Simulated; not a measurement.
System: SnO2 (Cassiterite).

It takes space group P4_2/mnm (No. 136, tetragonal). Conventional cell: a = 4.738 Å, b = 4.738 Å, c = 3.187 Å, α = 90.00°, β = 90.00°, γ = 90.00°. Nearest to Sn lie 6 O at 2.05 to 2.06 Å. Nearest to O lie 3 Sn at 2.05 to 2.06 Å. Farther neighbours and most contacts between anions are not listed.

```cif
data_structure
_symmetry_space_group_name_H-M 'P 1'
_symmetry_Int_Tables_number 1
_cell_length_a 4.7380
_cell_length_b 4.7380
_cell_length_c 3.1865
_cell_angle_alpha 90.000
_cell_angle_beta 90.000
_cell_angle_gamma 90.000
_cell_volume 71.53
loop_
_atom_site_label
_atom_site_type_symbol
_atom_site_fract_x
_atom_site_fract_y
_atom_site_fract_z
_atom_site_occupancy
Sn1 Sn 0.00000 0.00000 0.00000 1
Sn2 Sn 0.50000 0.50000 0.50000 1
O3 O 0.30710 0.30710 0.00000 1
O4 O 0.19290 0.80710 0.50000 1
O5 O 0.69290 0.69290 0.00000 1
O6 O 0.80710 0.19290 0.50000 1
```

The cell and positions come from the Crystallography Open Database and are kept as given unless a step says otherwise.

Gaps computed with an electronic-structure code without a self-energy: PBE 1.28 eV and HSE06+SOC 3.04 eV.

Question: Estimate the G0W0@PBE gap with 4×4×6 mesh, 1203 empty bands, screening to 380 eV, hard PAW files.

About 3.04 eV: on its mesh the run moves the gap from 1.29 eV by +1.75 eV. Bands and cutoff are finite, so the gap is not at the basis limit. The miss can reach some tenths of an eV and take either sign; the mesh is an error of its own. The many-body steps are scalar-relativistic: spin-orbit coupling is not in them.

Wall times in the study that this comes from, which may hold more runs than are used here (SnO2, 6 atoms), all on 1 × NVIDIA H100 80GB HBM3 (shared by up to 3 runs) with 4 threads of AMD EPYC 7R13 (Zen 3), shared host:

| run | level | k-mesh | cutoff | empty bands | screening cutoff | frequencies | wall time |
| --- | --- | --- | --- | --- | --- | --- | --- |
| SCF and bands | PBE | 6×6×8 | 420 eV | – | – | – | 19 s |
| SCF and bands | HSE06, spin-orbit | 4×4×4 | 420 eV | – | – | – | 39 s |
| G0W0 | PBE | 4×4×6 | 930 eV | 1203 | 380 eV | contour deformation | 3.6 min |

[Paths, hosts, dates, memory and timing lines, banners, echoed tables and standing remarks are left out of the program output.]

[Logs are printed without paths, hosts, clocks, repeated set-up lines and the standing remarks that a program may print on its own settings, such as how far it seeks lower states.]

[Runs of the session that timed out or met a known fault of the program may be left out.]

[Cells called generated may have been cut or substituted from an entry of the Crystallography Open Database or the Materials Project.]

[Hosts, paths, dates, database ids (printed as entryN), source tags and the programs' standing remarks are cut or masked in the printed files.]
